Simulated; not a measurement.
# KBr (Fm-3m): from the cell to its phonons

How does KBr (Fm-3m) vibrate, and is this structure a minimum?

Method: DFT PBE, scalar-relativistic, plane waves, PAW.

### 1. The structure

The structure is cubic, space group Fm-3m (No. 225). Conventional cell: a = 6.600 Å, b = 6.600 Å, c = 6.600 Å, α = 90.00°, β = 90.00°, γ = 90.00°. Nearest to K lie 6 Br at 3.30 Å. Nearest to Br lie 6 K at 3.30 Å. Farther neighbours and most contacts between anions are not listed.

### 2. Bringing the structure to rest

Harmonic phonons are second derivatives at a point where the forces vanish, and they are wanted at zero stress, so atoms and cell are relaxed first.

input.yaml

```yaml
crystal:
  lattice:
    - [0.0, 3.3, 3.3]
    - [3.3, 0.0, 3.3]
    - [3.3, 3.3, 0.0]
  atoms:
    - { symbol: K, position: [0.0, 0.0, 0.0] }
    - { symbol: Br, position: [0.5, 0.5, 0.5] }
kpoints:
  mp_grid: { grid: [6, 6, 6] }
hamiltonian:
  xc: pbe
scf:
  occupations: { method: gaussian, width: 0.02 }
output:
  forces: true
  stress: true
  eigenvalues: true
relax:
  adjacent_minimum: "off"
  f_tol: 0.005
  max_steps: 80
  cell: { stress_tol: 0.05 }
```

Started as:

```
$ dft run input.yaml --threads 4 --pin off --max-ram 7168MiB --backend cpu --events-out ev --progress --plain --runs-dir out
```

Numbers of over 12 decimals in the logs are rounded to 6 here.

The log of the run:

```text
Engine: dft, aarch64-unknown-linux-gnu
Pseudopotentials: kind: paw
Pseudopotential: K, paw, valence charge 9, recommended cutoff 420 eV (normal), K.paw
Pseudopotential: Br, paw, valence charge 7, recommended cutoff 420 eV (normal), Br.paw
Functional definition: PBE
  parameter kappa = 0.804
  parameter beta = 0.066725
  exchange = pbe_x(kappa = kappa, mu = beta*pi^2/3)
  correlation = pbe_c(beta = beta)
Crystal: 2 atoms, lattice volume = 71.874 Å³
Basis set: ecut = 420 eV, 1411 PW (Γ), exchange–correlation on 64×64×64 points (8 copies of the dense FFT grid, shifted against one another)
Bands: 12, of which v1, the nominal top of the filled ones, is band 8 counted from 1 (7 counted from 0)
Symmetry: 48 space group operations
Space group: Fm-3m (ITA 225), of the structure as read, at distance tolerance 4.2e-5 Å
k-points: 16 of 216
Non-local potential: K, projectors of the file, l = 0: 3, l = 1: 2, l = 2: 2
Non-local potential: Br, projectors of the file, l = 0: 2, l = 1: 2, l = 2: 2
PAW form: soft (Blöchl's): semilocal exchange-correlation on the pseudo side does not see the compensation charge
PAW one-centre angular grid: K, 110 points (default); XC on 64 Gauss nodes
PAW one-centre angular grid: Br, 110 points (default); XC on 64 Gauss nodes
Initial density: superposition of atomic densities (neutral atoms: chi_scale 0, normalization atom), corrected by the library's trained network
Initial wavefunctions: pseudopotential atomic-orbital guess
Functional: x = pbe(κ = 0.804, μ = 0.219515), c = pbe(β = 0.066725)
SCF iter   1: F=—  HF=-4324.496718 eV  |F-HF|=—  |Δ(HF+E_count)|=         —  Δρ=1.61e-4  dr2=9.74e-6  ethr=1.77e-3  ⟨swp⟩=6.8  Hψ=1332  notcnv=0
preconditioner: auto → none  [insulator: Δε(μ)=4.426 eV  Ē_g=14.771 eV  σ=0.020 eV  W_gap=1.00  n_scr=14 (ndim 8)  ℏωp=16.4 eV  f_vac=0.056  D(μ)=0.00/eV (n_scr^D=0)  ε∞_Penn≈2.2]
SCF iter   2: F=—  HF=-4324.496539 eV  |F-HF|=—  |Δ(HF+E_count)|=   1.79e-4  Δρ=2.21e-4  dr2=6.19e-5  ethr=6.09e-8  ⟨swp⟩=3.6  Hψ=624  notcnv=0
SCF iter   3: F=—  HF=-4324.496527 eV  |F-HF|=—  |Δ(HF+E_count)|=   1.22e-5  Δρ=7.82e-5  dr2=5.74e-6  ethr=6.09e-8  ⟨swp⟩=2.0  Hψ=304  notcnv=0
SCF iter   4: F=—  HF=-4324.496533 eV  |F-HF|=—  |Δ(HF+E_count)|=   6.00e-6  Δρ=3.52e-5  dr2=1.45e-6  ethr=3.59e-8  ⟨swp⟩=2.0  Hψ=304  notcnv=0
SCF iter   5: F=—  HF=-4324.496532 eV  |F-HF|=—  |Δ(HF+E_count)|=   2.04e-7  Δρ=1.55e-5  dr2=2.86e-7  ethr=9.07e-9  ⟨swp⟩=2.0  Hψ=239  notcnv=0
SCF iter   6: F=-4324.496532 eV  HF=-4324.496532 eV  |F-HF|=4.27e-8  |Δ(HF+E_count)|=   7.40e-8  Δρ=6.46e-6  dr2=5.18e-8  ethr=6.25e-10  ⟨swp⟩=2.9  Hψ=725  notcnv=0
SCF 1 converged in 6 iterations: F = -4324.496532 eV  dr2 = 5.18e-8
  greatest PAW one-centre occupation: 0.987 electrons in one spin orbital (limit 2), on the K atom at site 0 (counted from 0), in its partial waves of l = 0
relax step   1: F+E_penalty+E_count = -4324.49653220 eV  Δ(F+E_penalty+E_count) = +0.000e0 eV  max|allowed force component| = 9.286e-30 eV/Å  Δτ_max = 0.0000 Å  P = +0.718 GPa  Ω = 71.874 Å³  (6 SCF iters, dr2 threshold 1.00e-7 eV, accepted)
Crystal: 2 atoms, lattice volume = 73.461 Å³
Basis set: ecut = 420 eV, 1459 PW (Γ), exchange–correlation on 64×64×64 points (8 copies of the dense FFT grid, shifted against one another)
Initial density: handed on by an earlier stage of this run
Initial wavefunctions: those handed on with the density
iter 1 solved again at ethr=2.01e-6 eV; its pass at ethr=3.10e-3 eV (dr2=3.21e-4 eV) is discarded
SCF iter   1: F=—  HF=-4324.501986 eV  |F-HF|=—  |Δ(HF+E_count)|=         —  Δρ=4.61e-4  dr2=4.06e-4  ethr=2.01e-6  ⟨swp⟩=2.2  Hψ=1563  notcnv=0
preconditioner: auto → none  [insulator: Δε(μ)=4.401 eV  Ē_g=14.733 eV  σ=0.020 eV  W_gap=1.00  n_scr=14 (ndim 8)  ℏωp=16.2 eV  f_vac=0.079  D(μ)=0.00/eV (n_scr^D=0)  ε∞_Penn≈2.2]
SCF iter   2: F=—  HF=-4324.501826 eV  |F-HF|=—  |Δ(HF+E_count)|=   1.60e-4  Δρ=2.12e-4  dr2=3.54e-5  ethr=2.01e-6  ⟨swp⟩=2.0  Hψ=350  notcnv=0
SCF iter   3: F=—  HF=-4324.501825 eV  |F-HF|=—  |Δ(HF+E_count)|=   1.48e-6  Δρ=8.92e-5  dr2=5.93e-6  ethr=2.21e-7  ⟨swp⟩=2.7  Hψ=313  notcnv=0
SCF iter   4: F=-4324.501828 eV  HF=-4324.501828 eV  |F-HF|=1.07e-7  |Δ(HF+E_count)|=   3.25e-6  Δρ=1.16e-5  dr2=1.73e-7  ethr=1.25e-9  ⟨swp⟩=4.1  Hψ=1121  notcnv=0
SCF 2 converged in 4 iterations: F = -4324.501828 eV  dr2 = 1.73e-7
relax step   2: F+E_penalty+E_count = -4324.50182802 eV  Δ(F+E_penalty+E_count) = -5.296e-3 eV  max|allowed force component| = 3.780e-30 eV/Å  Δτ_max = 0.0000 Å  P = +0.369 GPa  Ω = 73.461 Å³  energy of the carried Pulay correction = -5.350e-5 eV  (4 SCF iters, dr2 threshold 2.00e-7 eV, accepted)
Crystal: 2 atoms, lattice volume = 75.221 Å³
iter 1 solved again at ethr=2.42e-6 eV; its pass at ethr=3.10e-3 eV (dr2=3.87e-4 eV) is discarded
SCF iter   1: F=—  HF=-4324.504109 eV  |F-HF|=—  |Δ(HF+E_count)|=         —  Δρ=4.97e-4  dr2=4.90e-4  ethr=2.42e-6  ⟨swp⟩=2.4  Hψ=1592  notcnv=0
preconditioner: auto → none  [insulator: Δε(μ)=4.342 eV  Ē_g=14.686 eV  σ=0.020 eV  W_gap=1.00  n_scr=14 (ndim 8)  ℏωp=16.0 eV  f_vac=0.084  D(μ)=0.00/eV (n_scr^D=0)  ε∞_Penn≈2.2]
SCF iter   2: F=—  HF=-4324.503920 eV  |F-HF|=—  |Δ(HF+E_count)|=   1.89e-4  Δρ=2.33e-4  dr2=4.45e-5  ethr=2.42e-6  ⟨swp⟩=2.0  Hψ=352  notcnv=0
SCF iter   3: F=—  HF=-4324.503916 eV  |F-HF|=—  |Δ(HF+E_count)|=   4.04e-6  Δρ=9.78e-5  dr2=7.46e-6  ethr=2.78e-7  ⟨swp⟩=2.9  Hψ=318  notcnv=0
SCF iter   4: F=—  HF=-4324.503921 eV  |F-HF|=—  |Δ(HF+E_count)|=   4.43e-6  Δρ=1.27e-5  dr2=2.20e-7  ethr=4.66e-8  ⟨swp⟩=2.7  Hψ=316  notcnv=0
SCF iter   5: F=-4324.503921 eV  HF=-4324.503921 eV  |F-HF|=2.44e-8  |Δ(HF+E_count)|=   1.93e-7  Δρ=3.54e-6  dr2=9.44e-9  ethr=1.25e-9  ⟨swp⟩=5.6  Hψ=932  notcnv=0
SCF 3 converged in 5 iterations: F = -4324.503921 eV  dr2 = 9.44e-9
relax step   3: F+E_penalty+E_count = -4324.50392082 eV  Δ(F+E_penalty+E_count) = -2.093e-3 eV  max|allowed force component| = 3.197e-30 eV/Å  Δτ_max = 0.0000 Å  P = +0.030 GPa  Ω = 75.221 Å³  energy of the carried Pulay correction = -1.115e-4 eV  (5 SCF iters, dr2 threshold 2.00e-7 eV, accepted)
Initial wavefunctions: pseudopotential atomic-orbital guess (no wavefunctions were taken with the density)
iter 1 solved again at ethr=1.28e-6 eV; its pass at ethr=3.10e-3 eV (dr2=2.04e-4 eV) is discarded
SCF iter   1: F=—  HF=-4324.504016 eV  |F-HF|=—  |Δ(HF+E_count)|=         —  Δρ=2.01e-5  dr2=4.73e-8  ethr=1.28e-6  ⟨swp⟩=3.2  Hψ=1827  notcnv=0
eigensolver tolerance schedule: the retry pair's looser diagonalisation over-reported the residual by 4319.12 of it (diagonalisation noise at an unbounded share of the residual, at the tolerance the schedule requests for it); recorded, not acted on — ethr = c·dr2/N_el stays at c = 1.0e-1
preconditioner: auto → none  [insulator: Δε(μ)=4.316 eV  Ē_g=14.684 eV  σ=0.020 eV  W_gap=1.00  n_scr=14 (ndim 8)  ℏωp=16.0 eV  f_vac=0.084  D(μ)=0.00/eV (n_scr^D=0)  ε∞_Penn≈2.2]
SCF iter   2: F=—  HF=-4324.504015 eV  |F-HF|=—  |Δ(HF+E_count)|=   1.51e-6  Δρ=1.07e-5  dr2=1.37e-8  ethr=2.96e-10  ⟨swp⟩=3.1  Hψ=415  notcnv=0
SCF iter   3: F=—  HF=-4324.504015 eV  |F-HF|=—  |Δ(HF+E_count)|=   6.13e-7  Δρ=2.44e-6  dr2=3.29e-9  ethr=8.59e-11  ⟨swp⟩=2.0  Hψ=320  notcnv=0
SCF iter   4: F=—  HF=-4324.504015 eV  |F-HF|=—  |Δ(HF+E_count)|=   1.39e-8  Δρ=7.68e-7  dr2=2.67e-10  ethr=2.06e-11  ⟨swp⟩=2.9  Hψ=311  notcnv=0
SCF iter   5: F=—  HF=-4324.504015 eV  |F-HF|=—  |Δ(HF+E_count)|=  8.00e-11  Δρ=1.25e-7  dr2=2.09e-11  ethr=1.67e-12  ⟨swp⟩=2.0  Hψ=272  notcnv=0
SCF iter   6: F=-4324.504015 eV  HF=-4324.504015 eV  |F-HF|=0.00e0  |Δ(HF+E_count)|=    0.00e0  Δρ=3.26e-8  dr2=8.00e-13  ethr=1.00e-12  ⟨swp⟩=6.0  Hψ=780  notcnv=0
SCF 4 converged in 6 iterations: F = -4324.504015 eV  dr2 = 8.00e-13
relax step   4: F+E_penalty+E_count = -4324.50401514 eV  Δ(F+E_penalty+E_count) = -9.432e-5 eV  max|allowed force component| = 5.440e-30 eV/Å  Δτ_max = 0.0000 Å  P = +0.028 GPa  Ω = 75.221 Å³  stress off target by 2.80e-2 GPa  SCF on the basis re-selected at this cell (its energy is not comparable with the rows above)  (6 SCF iters)
basis re-selected at this cell: Δ(F+E_penalty+E_count) = -9.432e-5 eV, ΔP = -0.002 GPa vs the last step (what re-selecting the basis moved, of the pressure what is left beyond the Pulay correction that the steps carried, after the strain that the cell walked since its last selection, with what the two solves' SCF thresholds leave and, on support functions, any second-order correction that the steps lacked; it is no m [...]
SCF converged after 6 iterations
Free energy (F): -4324.504015 eV
Harris-Foulkes:  -4324.504015 eV  (|F-HF|=0.00e0)
Internal energy: -4324.504015 eV  (E = F + TS)
E sigma→0 (E₀):  -4324.504015 eV
Fermi energy:    2.928131 eV
--- Per-component energies (eV) ---
  E_band       = -138.740224
  E_kinetic    = 387.951956
  E_local      = -857.264489  (includes V_loc(G=0)·N_el)
  E_nonlocal   = 82.773636
  E_hartree    = 278.741032
  E_xc         = -400.402868
  E_vxc        = -269.346934  (∫ρ·V_xc dr)
  E_paw        = -3028.362876  (= ΣΔE_a)
  E_vpaw       = -40.336476  (= ΣTr[D̂ρ^β])
  E_aug_tail   = -0.000004  (compensation charges beyond the density's cutoff)
  E_ewald      = -787.940401
  E_smearing   = -0.000000  (= −TS)
  E_closure    = 0.000000  (closes the sum)
  Σ components = -4324.504015   (vs F -4324.504015, Δ=0.00e0)
--- Forces (eV/Å), atoms counted from 1 ---
  atom   1  K     -0.00000000     0.00000000     0.00000000
  atom   2  Br     0.00000000    -0.00000000     0.00000000
  max |Σ_I F_I| component: 1.02e-29 eV/Å
--- Stress (GPa, compression-positive) ---
        0.028044      -0.000000      -0.000000
       -0.000000       0.028044      -0.000000
       -0.000000      -0.000000       0.028044
  P = ⅓ Tr σ = 0.0280 GPa (0.280 kbar)
--- Band table (eV; the first three rows and the last of 16) ---
  k-point 0: bands = [... 4 lower, -10.5795, 0.7700, 0.7700, 0.7700, 5.0862, 8.3602, 8.3602, 8.3602]
  k-point 1: bands = [... 4 lower, -10.5157, 0.4329, 0.6911, 0.6911, 5.7142, 8.2110, 8.6685, 8.6685]
  k-point 2: bands = [... 4 lower, -10.4026, -0.0981, 0.5423, 0.5423, 6.8296, 8.3817, 9.4898, 9.4898]
  k-point 15: bands = [... 4 lower, -10.5183, 0.1060, 0.3322, 0.3501, 7.3641, 8.5082, 8.9419, 9.8230]
--- Relaxed structure (3 steps of the walk, 3 accepted, 1 SCFs on fresh bases) ---
  F+E_penalty+E_count = -4324.50401514 eV   max|allowed force component| = 5.440e-30 eV/Å   (the final SCF, on the basis selected at the relaxed cell)
  cell:  # Å, volume = 75.2209 Å³
    - [0, 3.350448, 3.350448]
    - [3.350448, 0, 3.350448]
    - [3.350448, 3.350448, 0]
  atoms:
    - { symbol: K, position: [0, 0, 0] }
    - { symbol: Br, position: [0.5, 0.5, 0.5] }
```

Run time: 1.3 s. Hardware: 4 threads of Arm Neoverse V2, shared host; peak memory 0.32 GiB; 4.1 s of CPU time.

The steps of the relaxation:

```
step  energy less that of the first step (eV)  largest force component (eV/Å)  pressure (GPa)  volume (Å³)
   1                                   0.0000                          0.0000            0.72        71.87
   2                                  -0.0053                          0.0000            0.37        73.46
   3                                  -0.0074                          0.0000            0.03        75.22
  4*                                  -0.0075                          0.0000            0.03        75.22
```

Relaxation steps marked * repeat the geometry before them on a plane-wave basis chosen anew for their cell, so energy and pressure can jump there.

The run keeps the 48 symmetry operations that it works with, so distortions that break them were not tested.

| conventional cell, symmetrised | before | after | change |
| --- | --- | --- | --- |
| a (Å) | 6.600 | 6.701 | +1.5 % |
| b (Å) | 6.600 | 6.701 | +1.5 % |
| c (Å) | 6.600 | 6.701 | +1.5 % |
| volume (Å³/atom) | 35.94 | 37.61 | +4.7 % |

The relaxed structure:

```
K Br
1.0
     0.00000    3.35045    3.35045
     3.35045    0.00000    3.35045
     3.35045    3.35045    0.00000
K Br
1 1
Direct
  0.00000 0.00000 0.00000
  0.50000 0.50000 0.50000
```

Numbers from this step:

* pressure: 0.02804 GPa
* gap on the k-mesh: 4.316 eV
* volume per atom: 37.61 Å³
* direct gap on mesh: 4.316 eV

In this step the volume went from 35.94 to 37.61 Å³/atom.

### 3. Tight relaxation

Phonons need a cell at rest on their own settings, so the relaxation is repeated with tight tolerances on forces and stress on the k mesh and occupations of the first response run.

input.yaml, the sections that differ from step 2:

```yaml
crystal:
  lattice:
    - [0.0, 3.3504479353, 3.3504479353]
    - [3.3504479353, 0.0, 3.3504479353]
    - [3.3504479353, 3.3504479353, 0.0]
  atoms:
    - { symbol: K, position: [0.0, 0.0, 0.0] }
    - { symbol: Br, position: [0.5, 0.5, 0.5] }
scf:
  occupations: { method: fixed }
relax:
  adjacent_minimum: "off"
  f_tol: 0.001
  max_steps: 60
  cell: { stress_tol: 0.01 }
# kpoints, hamiltonian, output: as in step 2
```

The log of the run:

```text
[...]
Crystal: 2 atoms, lattice volume = 75.221 Å³
Basis set: ecut = 420 eV, 1459 PW (Γ), exchange–correlation on 64×64×64 points (8 copies of the dense FFT grid, shifted against one another)
Bands: 12, of which v1, the nominal top of the filled ones, is band 8 counted from 1 (7 counted from 0)
Symmetry: 48 space group operations
[...]
k-points: 16 of 216
[...]
k-point 15: bands = [... 4 lower, -10.5362, 0.0947, 0.3207, 0.3381, 7.3506, 8.4865, 8.9231, 9.8017]
--- Relaxed structure (3 steps of the walk, 3 accepted, 1 SCFs on fresh bases) ---
[...]
cell:  # Å, volume = 75.3772 Å³
    - [0, 3.352767, 3.352767]
    - [3.352767, 0, 3.352767]
    - [3.352767, 3.352767, 0]
  atoms:
    - { symbol: K, position: [0, 0, 0] }
    - { symbol: Br, position: [0.5, 0.5, 0.5] }
[key lines of the parts left out:]
SCF converged after 5 iterations
Free energy (F): -4324.504029 eV
Fermi energy:    0.756782 eV
P = ⅓ Tr σ = -0.0000 GPa (-0.000 kbar)
```

The job ended after 1.2 s (4 threads; peak memory 0.31 GiB).

Little changed from the start: no atom moved by 0.005 Å and no cell edge by 0.1 %.

This step gave:

- pressure: -1.63e-5 GPa
- gap on the k-mesh: 4.311 eV
- volume per atom: 37.69 Å³
- direct gap on mesh: 4.311 eV

The forces vanish by symmetry and the pressure is 0.000 GPa, within the tolerances set. The cell now holds 37.69 Å³/atom.

(Continued in part 2 of 2.)

[Logs are printed without paths, hosts, clocks, repeated set-up lines and the standing remarks that a program may print on its own settings, such as how far it seeks lower states.]

[Hosts, paths, dates, database ids (printed as entryN), source tags and the programs' standing remarks are cut or masked in the printed files.]
